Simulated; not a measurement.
# Simulated XPS, UPS and emission spectra of LaScO3, part 3 of 4

What would valence photoemission of LaScO3 look like, and what sets its shape? Spin–orbit coupling is left out of the bands throughout.

DFT, PBE, plane-wave PAW, default files, scalar-relativistic (the session's first sound run).

So far, gap on the path (eV): step 2 (the base run, PBE) 3.95; step 3 (with a Hubbard U, PBE+U) 4.24.

## Step 4: With r²SCAN

This step: DFT, r2SCAN, plane-wave PAW, default files, scalar-relativistic.

The run is repeated with r²SCAN on the same cell, to see how much the levels hang on the functional.

The input, input.yaml:

```yaml
crystal:
  lattice:
    - [5.7907, 0.0, 0.0]
    - [0.0, 8.0945, 0.0]
    - [0.0, 0.0, 5.6803]
  atoms:
    - { symbol: La, position: [0.4572, 0.25, 0.49] }
    - { symbol: La, position: [0.5428, 0.75, 0.51] }
    - { symbol: La, position: [0.0428, 0.75, 0.99] }
    - { symbol: La, position: [0.9572, 0.25, 0.01] }
    - { symbol: Sc, position: [0.0, 0.5, 0.5] }
    - { symbol: Sc, position: [0.0, 0.0, 0.5] }
    - { symbol: Sc, position: [0.5, 0.5, 0.0] }
    - { symbol: Sc, position: [0.5, 0.0, 0.0] }
    - { symbol: O, position: [0.0277, 0.25, 0.5968] }
    - { symbol: O, position: [0.9723, 0.75, 0.4032] }
    - { symbol: O, position: [0.4723, 0.75, 0.0968] }
    - { symbol: O, position: [0.5277, 0.25, 0.9032] }
    - { symbol: O, position: [0.2042, 0.4479, 0.2073] }
    - { symbol: O, position: [0.7958, 0.9479, 0.7927] }
    - { symbol: O, position: [0.2958, 0.5521, 0.7073] }
    - { symbol: O, position: [0.7042, 0.0521, 0.2927] }
    - { symbol: O, position: [0.7958, 0.5521, 0.7927] }
    - { symbol: O, position: [0.2042, 0.0521, 0.2073] }
    - { symbol: O, position: [0.7042, 0.4479, 0.2927] }
    - { symbol: O, position: [0.2958, 0.9479, 0.7073] }
kpoints:
  mp_grid: { grid: [4, 4, 4] }
  band_path:
    path:
      - [0.0, 0.0, 0.0]
      - [0.5, 0.0, 0.0]
      - [0.5, 0.5, 0.0]
      - [0.0, 0.5, 0.0]
      - [0.0, 0.0, 0.0]
      - [0.0, 0.0, 0.5]
      - [0.5, 0.0, 0.5]
      - [0.5, 0.5, 0.5]
      - [0.0, 0.5, 0.5]
      - [0.0, 0.0, 0.5]
    npoints: 6
scf:
  occupations: { method: fermi_dirac, width: 0.02 }
  n_extra_bands: 40
hamiltonian:
  xc: r2scan
  pseudopotentials: { kind: paw }
output:
  forces: true
  stress: true
  dos:
    projected:
      site_lists:
        La1: [0, 1, 2, 3]
        Sc5: [4, 5, 6, 7]
        O9: [8, 9, 10, 11]
        O13: [12, 13, 14, 15, 16, 17, 18, 19]
    de: 0.05
    e_range: [-36, 12]
    nscf_kmesh: { grid: [6, 6, 8] }
  fatbands: true
```

Run with:

```console
> dft run input.yaml --threads 4 --pin off --max-ram 8192MiB --backend cpu --events-out ev --progress --plain --runs-dir out
```

Numbers of over 12 decimals in the logs are rounded to 6 here.

The program printed:

```text
[...]
Crystal: 20 atoms, lattice volume = 266.252 Å³
Basis set: ecut = 500 eV, 6749 PW (Γ), exchange–correlation on 180×240×180 points (64 copies of the dense FFT grid, shifted against one another)
Bands: 120, of which v1, the nominal top of the filled ones, is band 80 counted from 1 (79 counted from 0)
Symmetry: 8 space group operations
[...]
k-points: 27 of 64
[...]
SCF iter   1: F=—  HF=-40489.127298 eV  |F-HF|=—  |Δ(HF+E_count)|=         —  Δρ=1.55e-2  dr2=7.91e-1  dr2_τ=8.89e-1  ethr=1.77e-3  ⟨swp⟩=4.7  Hψ=10837  notcnv=0  defer=143
[...]
SCF iter   9: F=-40489.583808 eV  HF=-40489.583808 eV  |F-HF|=5.05e-9  |Δ(HF+E_count)|=   1.49e-8  Δρ=1.91e-6  dr2=7.91e-9  dr2_τ=2.98e-10  ethr=6.25e-11  ⟨swp⟩=11.4  Hψ=16002  notcnv=0
SCF 1 converged in 9 iterations: F = -40489.583808 eV  dr2 = 7.91e-9
[...]
SCF converged after 9 iterations
Free energy (F): -40489.583808 eV
[...]
Internal energy: -40489.583808 eV  (E = F + TS)
E sigma→0 (E₀):  -40489.583808 eV
Fermi energy:    11.947027 eV
[...]
--- Forces (eV/Å), atoms counted from 1 ---
  atom   1  La    -0.01071975     0.00000000    -0.06462369
  atom   2  La     0.01071975     0.00000000     0.06462369
  atom   3  La     0.01071975     0.00000000    -0.06462369
  atom   4  La    -0.01071975     0.00000000     0.06462369
  atom   5  Sc     0.00000000    -0.00000000     0.00000000
  atom   6  Sc     0.00000000     0.00000000     0.00000000
  atom   7  Sc     0.00000000    -0.00000000    -0.00000000
  atom   8  Sc     0.00000000     0.00000000    -0.00000000
  atom   9  O      0.09708033    -0.00000000     0.06580696
  atom  10  O     -0.09708033     0.00000000    -0.06580696
  atom  11  O     -0.09708033     0.00000000     0.06580696
  atom  12  O      0.09708033    -0.00000000    -0.06580696
  atom  13  O      0.08148393    -0.00573476    -0.13355489
  atom  14  O     -0.08148393    -0.00573476     0.13355489
  atom  15  O     -0.08148393     0.00573476    -0.13355489
  atom  16  O      0.08148393     0.00573476     0.13355489
  atom  17  O     -0.08148393     0.00573476     0.13355489
  atom  18  O      0.08148393     0.00573476    -0.13355489
  atom  19  O      0.08148393    -0.00573476     0.13355489
  atom  20  O     -0.08148393    -0.00573476    -0.13355489
  max |Σ_I F_I| component: 2.78e-17 eV/Å
--- Stress (GPa, compression-positive) ---
       -0.334333       0.000000       0.000000
        0.000000       0.069056       0.000000
        0.000000       0.000000       0.304368
  P = ⅓ Tr σ = 0.0130 GPa (0.130 kbar)
--- Band table (eV; the first three rows and the last of 27) ---
  k-point 0: bands = [... 76 lower, 9.4444, 9.5386, 9.6579, 9.6863, 14.1991, 14.4161, 14.5629, 14.9176, ... 36 higher]
  k-point 1: bands = [... 76 lower, 9.3226, 9.5602, 9.5760, 9.6153, 14.3421, 14.6092, 14.6668, 14.9057, ... 36 higher]
  k-point 2: bands = [... 76 lower, 9.3887, 9.3887, 9.5453, 9.5453, 14.6476, 14.6476, 14.8719, 14.8719, ... 36 higher]
  k-point 26: bands = [... 76 lower, 9.4249, 9.4249, 9.4249, 9.4249, 14.7183, 14.7183, 14.7183, 14.7183, ... 36 higher]
```

Run time: 2.2 min. Hardware: 4 threads of Arm Neoverse V2, shared host; peak memory 2.5 GiB.

This step gave:

```
free energy                                    : -40489.5838 eV
Fermi energy                                   : 11.95 eV
pressure                                       : 0.01303 GPa
gap on the k-mesh                              : 4.513 eV
share of occupied states in no projected shell : 0.0028 of the occupied states in the window
gap on the path                                : 4.513 eV
least direct gap on the path                   : 4.513 eV
```

The electronic bands at the labelled points (eV, zero at the valence-band maximum; v1 is the highest filled band, c1 the lowest empty one):

| point | v4 | v3 | v2 | v1 | c1 | c2 | c3 | c4 |
| --- | --- | --- | --- | --- | --- | --- | --- | --- |
| Γ | -0.24 | -0.15 | -0.03 | 0.00 | 4.51 | 4.73 | 4.88 | 5.23 |
| halfway | -0.41 | -0.20 | -0.15 | -0.14 | 4.73 | 4.93 | 5.10 | 5.23 |
| X | -0.43 | -0.43 | -0.10 | -0.10 | 5.06 | 5.06 | 5.18 | 5.18 |
| halfway | -0.43 | -0.43 | -0.14 | -0.14 | 5.09 | 5.09 | 5.18 | 5.18 |
| S | -0.27 | -0.27 | -0.27 | -0.27 | 5.15 | 5.15 | 5.15 | 5.15 |
| halfway | -0.30 | -0.30 | -0.28 | -0.28 | 4.98 | 4.98 | 5.17 | 5.17 |
| Y | -0.24 | -0.24 | -0.17 | -0.17 | 4.82 | 4.82 | 5.12 | 5.12 |
| halfway | -0.26 | -0.20 | -0.18 | -0.05 | 4.62 | 4.87 | 4.88 | 5.22 |
| Γ | -0.24 | -0.15 | -0.03 | 0.00 | 4.51 | 4.73 | 4.88 | 5.23 |
| halfway | -0.36 | -0.13 | -0.11 | -0.07 | 4.66 | 4.92 | 4.98 | 5.22 |
| Z | -0.30 | -0.30 | -0.14 | -0.14 | 4.96 | 4.96 | 5.19 | 5.19 |
| halfway | -0.37 | -0.37 | -0.14 | -0.14 | 4.85 | 4.85 | 5.19 | 5.19 |
| U | -0.29 | -0.29 | -0.23 | -0.23 | 4.78 | 4.78 | 5.18 | 5.18 |
| halfway | -0.31 | -0.31 | -0.21 | -0.21 | 4.87 | 4.87 | 5.14 | 5.14 |
| R | -0.26 | -0.26 | -0.26 | -0.26 | 5.03 | 5.03 | 5.03 | 5.03 |
| halfway | -0.38 | -0.38 | -0.18 | -0.18 | 5.03 | 5.03 | 5.06 | 5.06 |
| T | -0.29 | -0.29 | -0.14 | -0.14 | 5.05 | 5.05 | 5.07 | 5.07 |
| halfway | -0.21 | -0.21 | -0.17 | -0.17 | 4.97 | 4.97 | 5.16 | 5.16 |
| Z | -0.30 | -0.30 | -0.14 | -0.14 | 4.96 | 4.96 | 5.19 | 5.19 |

Of the projections kept (La s, La d, La f, Sc s, Sc d, O p, not projected), the largest for each band there; the rest of the weight can lie on other orbitals:

| point | v4 | v3 | v2 | v1 | c1 | c2 | c3 | c4 |
| --- | --- | --- | --- | --- | --- | --- | --- | --- |
| Γ | O p 0.91 | O p 0.92 | O p 0.97 | O p 0.95 | Sc d 0.60 | Sc d 0.60 | Sc d 0.71 | Sc d 0.63 |
| X | O p 0.92 | O p 0.92 | O p 0.93 | O p 0.93 | La f 0.46 | La f 0.46 | La f 0.53 | La f 0.53 |
| S | O p 0.91 | O p 0.91 | O p 0.91 | O p 0.91 | La f 0.47 | La f 0.47 | La f 0.47 | La f 0.47 |
| Y | O p 0.92 | O p 0.92 | O p 0.94 | O p 0.94 | Sc d 0.58 | Sc d 0.58 | La f 0.40 | La f 0.40 |
| Γ | O p 0.91 | O p 0.92 | O p 0.97 | O p 0.95 | Sc d 0.60 | Sc d 0.60 | Sc d 0.71 | Sc d 0.63 |
| Z | O p 0.89 | O p 0.89 | O p 0.92 | O p 0.92 | Sc d 0.40 | Sc d 0.40 | La f 0.49 | La f 0.49 |

This run's widths, added to any smearing of the DOS itself: Gaussian 0.3 eV, Lorentzian 0.2 eV plus 0.08 an eV of depth. Intensity against binding energy, zero at the valence-band maximum; values in % of the maximum within 13 eV:

| binding energy (eV) | 21.2 eV | 100 eV | 1486.7 eV | 2150 eV | 8047.8 eV |
| --- | --- | --- | --- | --- | --- |
| 0 | 35.9 | 39.4 | 8.89 | 5.60 | 1.68 |
| 2 | 99.4 | 99.6 | 30.0 | 20.4 | 6.47 |
| 4 | 5.50 | 5.67 | 3.09 | 2.45 | 1.48 |
| 6 | 0.967 | 1.32 | 2.25 | 2.02 | 1.67 |
| 8 | 0.412 | 0.962 | 3.35 | 3.13 | 2.79 |
| 10 | 0.230 | 1.27 | 6.91 | 6.64 | 6.20 |
| 12 | - | 3.82 | 29.4 | 29.1 | 28.6 |
| 14 | - | 12.4 | 114 | 115 | 116 |
| 16 | - | 14.6 | 46.3 | 39.9 | 28.0 |
| 18 | - | 14.8 | 43.7 | 36.9 | 24.2 |
| 20 | - | 3.12 | 10.8 | 9.06 | 5.98 |
| 22 | - | 2.40 | 9.64 | 7.66 | 4.34 |
| 24 | - | 4.82 | 20.3 | 15.3 | 6.61 |
| 26 | - | 20.2 | 84.9 | 62.0 | 21.2 |
| 28 | - | 8.05 | 36.8 | 28.5 | 16.1 |
| 30 | - | 3.81 | 30.1 | 29.2 | 38.6 |
| 32 | - | 2.12 | 18.6 | 18.5 | 26.0 |

Spectra as before, but with a recipe of its own (widths, and in some runs the light), which changes peak heights and what is resolved: Gaussian 0.3 eV, Lorentzian 0.2 eV plus 0.08 times the binding energy, linear light, analyser at 54.7°, Fermi edge at 300 K; some photon energies differ too.

The two runs compared:

| quantity | this run | base run | difference |
| --- | --- | --- | --- |
| gap on the path (eV) | 4.5128 | 3.9454 | 0.567 |
| least direct gap on the path (eV) | 4.5128 | 3.9454 | 0.567 |
| gap on the k-mesh (eV) | 4.5128 | 3.9454 | 0.567 |

One result that differs is the gap on the k-mesh, 4.51 eV against 3.95 eV.

At this level the gap is 4.51 eV on the path.

## Step 5: With RPBE

This step: DFT, RPBE, plane-wave PAW, default files, scalar-relativistic.

The run is repeated with RPBE on the same cell, to see how much the levels hang on the functional.

Changes to input.yaml since step 4:

```diff
@@ -45,3 +45,3 @@
 hamiltonian:
-  xc: r2scan
+  xc: rpbe
   pseudopotentials: { kind: paw }
```

The program printed:

```text
[...]
Crystal: 20 atoms, lattice volume = 266.252 Å³
Basis set: ecut = 420 eV, 5247 PW (Γ), exchange–correlation on 80×120×80 points (8 copies of the dense FFT grid, shifted against one another)
Bands: 120, of which v1, the nominal top of the filled ones, is band 80 counted from 1 (79 counted from 0)
Symmetry: 8 space group operations
[...]
k-points: 27 of 64
[...]
SCF iter   1: F=—  HF=-40469.384106 eV  |F-HF|=—  |Δ(HF+E_count)|=         —  Δρ=4.14e-3  dr2=3.64e-2  ethr=1.77e-3  ⟨swp⟩=4.2  Hψ=11856  notcnv=0  defer=79
[...]
SCF iter   8: F=-40469.385191 eV  HF=-40469.385191 eV  |F-HF|=2.10e-9  |Δ(HF+E_count)|=   8.52e-8  Δρ=2.02e-6  dr2=1.05e-8  ethr=6.25e-11  ⟨swp⟩=10.6  Hψ=15783  notcnv=0
SCF 1 converged in 8 iterations: F = -40469.385191 eV  dr2 = 1.05e-8
[...]
SCF converged after 8 iterations
Free energy (F): -40469.385191 eV
[...]
Internal energy: -40469.385191 eV  (E = F + TS)
E sigma→0 (E₀):  -40469.385191 eV
Fermi energy:    12.129297 eV
[...]
--- Forces (eV/Å), atoms counted from 1 ---
  atom   1  La     0.00912800     0.00000000    -0.05755258
  atom   2  La    -0.00912800     0.00000000     0.05755258
  atom   3  La    -0.00912800     0.00000000    -0.05755258
  atom   4  La     0.00912800     0.00000000     0.05755258
  atom   5  Sc     0.00000000     0.00000000     0.00000000
  atom   6  Sc    -0.00000000     0.00000000    -0.00000000
  atom   7  Sc     0.00000000     0.00000000    -0.00000000
  atom   8  Sc    -0.00000000     0.00000000     0.00000000
  atom   9  O      0.11674408     0.00000000     0.16862824
  atom  10  O     -0.11674408     0.00000000    -0.16862824
  atom  11  O     -0.11674408     0.00000000     0.16862824
  atom  12  O      0.11674408     0.00000000    -0.16862824
  atom  13  O      0.04043819    -0.07185016    -0.17773903
  atom  14  O     -0.04043819    -0.07185016     0.17773903
  atom  15  O     -0.04043819     0.07185016    -0.17773903
  atom  16  O      0.04043819     0.07185016     0.17773903
  atom  17  O     -0.04043819     0.07185016     0.17773903
  atom  18  O      0.04043819     0.07185016    -0.17773903
  atom  19  O      0.04043819    -0.07185016     0.17773903
  atom  20  O     -0.04043819    -0.07185016    -0.17773903
  max |Σ_I F_I| component: 5.55e-17 eV/Å
--- Stress (GPa, compression-positive) ---
        6.038739       0.000000       0.000000
        0.000000       6.496725       0.000000
        0.000000       0.000000       6.590319
  P = ⅓ Tr σ = 6.3753 GPa (63.753 kbar)
--- Band table (eV; the first three rows and the last of 27) ---
  k-point 0: bands = [... 76 lower, 9.8776, 9.9835, 10.1074, 10.1329, 14.1172, 14.3658, 14.5169, 14.7644, ... 36 higher]
  k-point 1: bands = [... 76 lower, 9.7636, 10.0090, 10.0207, 10.0514, 14.2605, 14.5279, 14.6026, 14.7625, ... 36 higher]
  k-point 2: bands = [... 76 lower, 9.8282, 9.8282, 9.9865, 9.9865, 14.5450, 14.5450, 14.7289, 14.7289, ... 36 higher]
  k-point 26: bands = [... 76 lower, 9.8665, 9.8665, 9.8665, 9.8665, 14.5888, 14.5888, 14.5888, 14.5888, ... 36 higher]
```

Elapsed: 78 s, on 4 threads; peak memory 1.8 GiB; 5.2 min of CPU time.

This step gave:

- free energy: -40469.3852 eV
- Fermi energy: 12.13 eV
- pressure: 6.375 GPa
- gap on the k-mesh: 3.984 eV
- share of occupied states in no projected shell: 0.0026 of the occupied states in the window
- gap on the path: 3.984 eV
- least direct gap on the path: 3.984 eV

The electronic bands at the labelled points (eV, zero at the valence-band maximum; v1 is the highest filled band, c1 the lowest empty one):

| point | v4 | v3 | v2 | v1 | c1 | c2 | c3 | c4 |
| --- | --- | --- | --- | --- | --- | --- | --- | --- |
| Γ | -0.26 | -0.15 | -0.03 | 0.00 | 3.98 | 4.23 | 4.38 | 4.63 |
| halfway | -0.40 | -0.21 | -0.15 | -0.14 | 4.19 | 4.40 | 4.56 | 4.63 |
| X | -0.42 | -0.42 | -0.11 | -0.11 | 4.48 | 4.48 | 4.60 | 4.60 |
| halfway | -0.43 | -0.43 | -0.15 | -0.15 | 4.51 | 4.51 | 4.59 | 4.59 |
| S | -0.28 | -0.28 | -0.28 | -0.28 | 4.57 | 4.57 | 4.57 | 4.57 |
| halfway | -0.30 | -0.30 | -0.27 | -0.27 | 4.42 | 4.42 | 4.59 | 4.59 |
| Y | -0.24 | -0.24 | -0.17 | -0.17 | 4.27 | 4.27 | 4.55 | 4.55 |
| halfway | -0.25 | -0.21 | -0.18 | -0.05 | 4.08 | 4.36 | 4.37 | 4.63 |
| Γ | -0.26 | -0.15 | -0.03 | 0.00 | 3.98 | 4.23 | 4.38 | 4.63 |
| halfway | -0.37 | -0.12 | -0.11 | -0.08 | 4.13 | 4.39 | 4.47 | 4.63 |
| Z | -0.30 | -0.30 | -0.15 | -0.15 | 4.41 | 4.41 | 4.60 | 4.60 |
| halfway | -0.37 | -0.37 | -0.14 | -0.14 | 4.30 | 4.30 | 4.60 | 4.60 |
| U | -0.29 | -0.29 | -0.23 | -0.23 | 4.22 | 4.22 | 4.59 | 4.59 |
| halfway | -0.30 | -0.30 | -0.21 | -0.21 | 4.30 | 4.30 | 4.56 | 4.56 |
| R | -0.27 | -0.27 | -0.27 | -0.27 | 4.46 | 4.46 | 4.46 | 4.46 |
| halfway | -0.38 | -0.38 | -0.19 | -0.19 | 4.45 | 4.45 | 4.50 | 4.50 |
| T | -0.29 | -0.29 | -0.15 | -0.15 | 4.47 | 4.47 | 4.51 | 4.51 |
| halfway | -0.22 | -0.22 | -0.18 | -0.18 | 4.42 | 4.42 | 4.57 | 4.57 |
| Z | -0.30 | -0.30 | -0.15 | -0.15 | 4.41 | 4.41 | 4.60 | 4.60 |

Of the projections kept (La s, La d, La f, Sc s, Sc d, O p, not projected), the largest for each band there; the rest of the weight can lie on other orbitals:

| point | v4 | v3 | v2 | v1 | c1 | c2 | c3 | c4 |
| --- | --- | --- | --- | --- | --- | --- | --- | --- |
| Γ | O p 0.90 | O p 0.91 | O p 0.97 | O p 0.95 | Sc d 0.56 | Sc d 0.55 | Sc d 0.68 | La f 0.73 |
| X | O p 0.92 | O p 0.92 | O p 0.92 | O p 0.92 | La f 0.55 | La f 0.55 | La f 0.63 | La f 0.63 |
| S | O p 0.91 | O p 0.91 | O p 0.91 | O p 0.91 | La f 0.58 | La f 0.58 | La f 0.58 | La f 0.58 |
| Y | O p 0.92 | O p 0.92 | O p 0.94 | O p 0.94 | Sc d 0.51 | Sc d 0.51 | La f 0.57 | La f 0.57 |
| Γ | O p 0.90 | O p 0.91 | O p 0.97 | O p 0.95 | Sc d 0.56 | Sc d 0.55 | Sc d 0.68 | La f 0.73 |
| Z | O p 0.89 | O p 0.89 | O p 0.92 | O p 0.92 | La f 0.46 | La f 0.46 | La f 0.64 | La f 0.64 |

The two runs compared:

| quantity | this run | base run | difference |
| --- | --- | --- | --- |
| gap on the path (eV) | 3.9843 | 3.9454 | 0.0389 |
| least direct gap on the path (eV) | 3.9843 | 3.9454 | 0.0389 |
| gap on the k-mesh (eV) | 3.9843 | 3.9454 | 0.0389 |

One result that differs is the gap on the path, 3.98 eV against 3.95 eV.

At this level the gap is 3.98 eV on the path.

[end of part 3 of 4]

[Logs are printed without paths, hosts, clocks, repeated set-up lines and the standing remarks that a program may print on its own settings, such as how far it seeks lower states.]

[Hosts, paths, dates, database ids (printed as entryN), source tags and the programs' standing remarks are cut or masked in the printed files.]

[Maps of the electrostatic potential energy from the program leave out the sawtooth potential of an applied field or a dipole correction, so their vacuum need not be flat; work functions include it.]

[Peak lists hold at most the 14 tallest peaks of each spectrum; further lines can be left out.]
